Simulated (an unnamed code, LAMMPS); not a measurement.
## Liquid dimethylformamide at 298 K (108 atoms): a reference run and its variants

Density of this cell: 0.945 g/cm³. The cell holds 108 atoms: 27 C, 9 N, 9 O and 63 H. Its edges and angles: a = 10.496 Å, b = 10.496 Å, c = 10.496 Å, α = 90.0°, β = 90.0°, γ = 90.0°. 9 dimethylformamide placed at random, at 0.945 g/cm³; overlaps pushed apart, then 10 ps at 398 K with MMFF94 bonds, angles, torsions, charges and radii (Halgren, J. Comput. Chem. 17, 490 (1996)) in harmonic and 12-6 forms. Snapshot after 20 ps at 298 K and fixed volume.

Geometry: as built.

Reference run: Kohn-Sham DFT, PBE+D3(BJ), PAW (set soft_2), plane waves (unnamed code), cutoff 420 eV, Γ point, fixed occupations.

* r.m.s. force component: 0.8562 eV/Å
* pressure: 1.043 GPa
* gap (highest filled to lowest empty level): 3.938 eV
* SCF cycles: 11
* time: 14 s on 4 threads of Intel Xeon Platinum 8259CL at 2.50GHz (Skylake/Cascade Lake), shared host

Q: Estimate how much each variant changes the results, and its time and memory.
- support functions medium
- charge +1 (smearing 0.025 eV, spin polarised)
- cutoff 250 eV
- functional r2SCAN+D3(BJ) (500 eV)
- accuracy high
- cutoff 600 eV
- functional RPBE+D3(BJ)
- scf.mixing.algorithm = "anderson", scf.mixing.beta = 0.7 and scf.mixing.ndim = 16

Each row is set against the plane-wave reference (Kohn-Sham DFT, PBE+D3(BJ), PAW (set soft_2), plane waves; r.m.s. force component 0.856 eV/Å). Energies are set beside the reference only for runs with its functional, potentials and electron count. The program adds a Pulay correction for the finite basis to its stress, so pressure follows the cutoff otherwise than in a code without one. Times are for 4 threads of Intel Xeon Platinum 8259CL at 2.50GHz (Skylake/Cascade Lake), shared host. The reference's time includes grids, which some other runs skip.

```
                                                                              run  Δ force, r.m.s. (meV/Å)  share of r.m.s. force (%)  Δ energy (meV/atom)  Δ pressure (GPa)  Δ gap (eV)  cycles     time  host memory (GiB)
                                                                        reference                        -                          -                    -                 -           -      11     14 s                1.2
                                                         support functions medium                     5.88                      0.686                -3.83           -0.0387           0      13  1.7 min                2.3
                                    charge +1 (smearing 0.025 eV, spin polarised)                     63.7                       7.44                    -                 -           -      39     36 s                1.9
                                                                    cutoff 250 eV                      215                       25.2                  434              1.81      0.0057      11    5.7 s               0.78
                                                functional r2SCAN+D3(BJ) (500 eV)                      173                       20.3                    -             -1.71       0.434      11     34 s                2.9
                                                                    accuracy high                    0.006                     7.0e-4                    0                 0           0      13     13 s                1.3
                                                                    cutoff 600 eV                     4.92                      0.575                -3.11           -0.0319     -1.0e-4      11     17 s                1.9
                                                           functional RPBE+D3(BJ)                     71.4                       8.34                    -             0.315      0.0663      11     11 s                1.2
scf.mixing.algorithm = "anderson", scf.mixing.beta = 0.7 and scf.mixing.ndim = 16                    0.023                     0.0026                    0                 0           0      10    8.5 s                1.2
```

Among the changes of functional, dispersion, potentials or spin set against this reference, functional r2SCAN+D3(BJ) (500 eV) moves the forces most, by 173 meV/Å r.m.s. (20 %). Among numerical settings the force difference runs from 0.006 meV/Å (accuracy high) to 215 meV/Å (cutoff 250 eV). At 108 atoms the run with support functions medium takes roughly 7.4 times the time of plane waves (whose run also made extra analyses, so the like-for-like ratio is larger), in 13 SCF cycles against 11. In energy the support functions at preset levels lie below plane waves at 420 eV. Their grid holds more waves than that cutoff, so part of the difference is likely the reference's own basis error. 

[Logs are printed without paths, hosts, clocks, repeated set-up lines and the standing remarks that a program may print on its own settings, such as how far it seeks lower states.]

[Hosts, paths, dates, database ids (printed as entryN), source tags and the programs' standing remarks are cut or masked in the printed files.]

[The MMFF94 radii named for the starting cell were scaled by 0.96; in molecules described by MMFF94, hydrogen bound to N, O or S took a small fixed 12-6 site in their place.]
